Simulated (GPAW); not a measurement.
Computed S K edges (GPAW, LDA, excited-electron core hole (neutral cell), supercells with 6.8 to 7.0 Å between holes, Gaussian full width 0.9 eV up to 4 eV, rising linearly to 3.5 eV at 25 eV) of these absorbers are given in random order:
A. Cu2S (C2/c): 2 Cu at 2.17 Å, 2 Cu at 2.25 Å and 1 Cu at 2.36 Å (5-fold, site symmetry 2)
B. Cu2S (I4_1/amd): 4 Cu at 2.26 Å (tetrahedral, site symmetry -4m2)

Energy from 2457.6 eV of photon energy (total-energy differences, less 16.8 eV, the free-atom term for the hole's spin); mean of 1 over the first 20 eV. In the free atom LDA prices this hole about 9 eV below PBE, which is itself good to a few eV.

```tsv
E (eV)	spectrum 1	spectrum 2
-2.0	0.00	0.00
-1.5	0.00	0.00
-1.0	0.00	0.00
-0.5	0.06	0.00
0.0	0.37	0.08
0.5	1.07	0.45
1.0	1.56	0.90
1.5	1.81	1.14
2.0	1.90	1.22
2.5	1.79	1.32
3.0	1.13	1.67
3.5	0.67	1.91
4.0	0.66	1.91
4.5	0.97	1.80
5.0	1.39	1.29
5.5	1.41	0.83
6.0	1.29	0.72
6.5	1.21	0.75
7.0	1.01	0.79
7.5	0.87	0.89
8.0	0.83	0.93
8.5	0.83	0.84
9.0	0.86	0.73
9.5	0.90	0.72
10.0	0.94	0.75
10.5	0.93	0.80
11.0	0.89	0.90
11.5	0.86	1.03
12.0	0.85	1.12
12.5	0.85	1.14
13.0	0.86	1.09
13.5	0.86	1.04
14.0	0.87	0.98
14.5	0.87	0.94
15.0	0.86	0.92
15.5	0.86	0.91
16.0	0.87	0.90
16.5	0.86	0.87
17.0	0.85	0.84
17.5	0.83	0.80
18.0	0.82	0.77
18.5	0.81	0.76
19.0	0.80	0.77
19.5	0.79	0.78
20.0	0.79	0.79
20.5	0.78	0.80
21.0	0.77	0.81
21.5	0.77	0.80
22.0	0.77	0.80
22.5	0.79	0.80
23.0	0.82	0.79
23.5	0.86	0.79
24.0	0.89	0.79
24.5	0.92	0.80
25.0	0.94	0.82
25.5	0.94	0.83
26.0	0.92	0.84
26.5	0.90	0.84
27.0	0.87	0.83
27.5	0.84	0.82
28.0	0.82	0.79
28.5	0.81	0.77
29.0	0.81	0.74
29.5	0.81	0.73
30.0	0.83	0.72
30.5	0.84	0.72
31.0	0.85	0.73
```

**Question.** Which spectrum belongs to which crystal?

Spectrum 1 is B (rising edge 2457.8 eV, maxima 2.0 eV (1.90) and 5.3 eV (1.44) above its zero). Spectrum 2 is A (rising edge 2458.3 eV, maxima 3.1 eV (1.91) and 11.9 eV (1.14) above its zero). After the best relative shift (up to 4 eV allowed) the shapes differ by 29 % r.m.s. (of the curve's own r.m.s. level). Between 0 and 20 eV on the axis shown, they part most near 3.6 eV, where Cu2S (C2/c) is higher by 1.3. The rising edges span 0.5 eV, lowest for Cu2S (I4_1/amd). The computed edges of the forms differ. How much of a difference is left by the finite cells wasn't tested for these crystals.

 Lifetime broadening is put in by hand, and intensities beyond about 20 eV depend on it. Meshes are coarse enough for small ripples in Cu2S (C2/c) and Cu2S (I4_1/amd). The structures are entries of the Materials Project (computed), used as given.

Measured cost of this study's runs, whether or not they are used above (GPAW, LDA, Cu2S, cutoff 430 eV), all on 4 MPI ranks of Intel Xeon Platinum 8488C (Sapphire Rapids), shared host:

| run | atoms | k-mesh | spectrum's k-mesh | empty bands | core hole | runs | wall time |
| --- | --- | --- | --- | --- | --- | --- | --- |
| SCF | 6 | 7×7×7 | – | – | – | 1 | 20 s |
| SCF | 18 | 3×3×3 | – | – | – | 2 | 46 to 69 s each |
| core-level spectrum | 18 | 3×3×3 | 4×4×4 | 169 | XCH | 1 | 2.9 min |
| SCF | 6 | 7×7×4 | – | – | – | 1 | 29 s |
| core-level spectrum | 18 | 3×3×3 | 4×4×4 | 176 | XCH | 1 | 4.8 min |

[Logs are printed without paths, hosts, clocks, repeated set-up lines and the standing remarks that a program may print on its own settings, such as how far it seeks lower states.]

[Hosts, paths, dates, database ids (printed as entryN), source tags and the programs' standing remarks are cut or masked in the printed files.]
